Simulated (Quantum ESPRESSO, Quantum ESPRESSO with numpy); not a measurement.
```
! title: SrHfO3: band edges, effective masses and transport
! method: DFT PBEsol, scalar-relativistic, plane waves, GBRV ultrasoft pseudopotentials
! program: Quantum ESPRESSO 7.5 and Quantum ESPRESSO with numpy post-processing
! settings of one run: cutoff 45 Ry, 6×6×6 k-mesh, fixed occupations, SCF threshold 1.00e-11 Ry
! cost: 6 runs, 6.2 min in all on 4 MPI ranks of Arm Neoverse V1, shared host (the runs of this entry)
! notes: Semilocal functionals usually give gaps that are too small, and light masses that are too light along with them. Spin–orbit coupling is left out, which can shift and split bands of the heavier elements.
! gap: 3.746 eV, indirect
! valence-band maximum: A
! conduction-band minimum: Γ
! electron masses (mₑ): 0.405, 0.405, 2.08
! hole masses along [100], from the top branch down (mₑ): 36.8, 0.883, 0.855
! hole masses along [001], from the top branch down (mₑ): 0.874, 0.874, 13.5
! Seebeck coefficient at 300 K, n-type 1e19 cm⁻³ (x, y, z): -241, -241, -265 µV/K
! Seebeck coefficient at 300 K, p-type 1e19 cm⁻³ (x, y, z): 529, 529, 505 µV/K
CELL_PARAMETERS angstrom
4.09534 0.00000 0.00000
0.00000 4.09534 0.00000
0.00000 0.00000 4.11770
ATOMIC_POSITIONS crystal
Sr 0.50000 0.50000 0.52799
Hf 0.00000 0.00000 0.99555
O 0.50000 0.00000 0.96750
O 0.00000 0.50000 0.96750
O 0.00000 0.00000 0.48546
```

[Launcher and loader lines and one remark on files are left out of these logs.]

[Logs are printed without paths, hosts, clocks, repeated set-up lines and the standing remarks that a program may print on its own settings, such as how far it seeks lower states.]

[Hosts, paths, dates, database ids (printed as entryN), source tags and the programs' standing remarks are cut or masked in the printed files.]
